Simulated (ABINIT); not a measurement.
An input for ABINIT 10.8.3.22 (patched build) (KZnF3 (Pm-3m)):

```
acell 3*1.0 Angstrom
rprim 
  4.050000000000 0.000000000000 0.000000000000
  0.000000000000 4.050000000000 0.000000000000
  0.000000000000 0.000000000000 4.050000000000
ntypat 3
znucl 19 30 9
natom 5
typat 1 2 3 3 3
xred 
  0.000000000000 0.000000000000 0.000000000000
  0.500000000000 0.500000000000 0.500000000000
  0.500000000000 0.500000000000 0.000000000000
  0.000000000000 0.500000000000 0.500000000000
  0.500000000000 0.000000000000 0.500000000000
pp_dirpath "pseudos"
pseudos "K.upf, Zn.upf, F.upf"
ecut 38
ngkpt 2 2 2
nshiftk 1
shiftk 0 0 0
kptopt 1
chksymbreak 0
istwfk *1
occopt 1
irdwfk 1
optdriver 3
nband 75
ecuteps 4.5
inclvkb 2
awtr 1
symchi 1
ppmfrq 30 eV
indata_prefix "in"
outdata_prefix "out"
tmpdata_prefix "tmp"
```

```sh
abinit run.abi > log
```

How long will it take on 1 MPI rank of Arm Neoverse V1, shared host, and how much memory?

It took 28 s; on shared hardware allow 14 s to 55 s. Peak host memory was 0.25 GiB.

[Paths, hosts, dates, memory and timing lines, banners, echoed tables and standing remarks are left out of the program output.]

[Logs are printed without paths, hosts, clocks, repeated set-up lines and the standing remarks that a program may print on its own settings, such as how far it seeks lower states.]

[Runs of the session that timed out or met a known fault of the program may be left out.]

[Hosts, paths, dates, database ids (printed as entryN), source tags and the programs' standing remarks are cut or masked in the printed files.]

[G0W0 gaps are taken among the corrected bands and points alone; a level outside them can change the order at an edge.]

[Where the unnamed code stands beside ABINIT at settings called matched, ABINIT's density can come from a denser mesh and the files from another edition; pairs whose starting gaps differed by over 0.03 eV were left out, so agreement reads better than it is.]
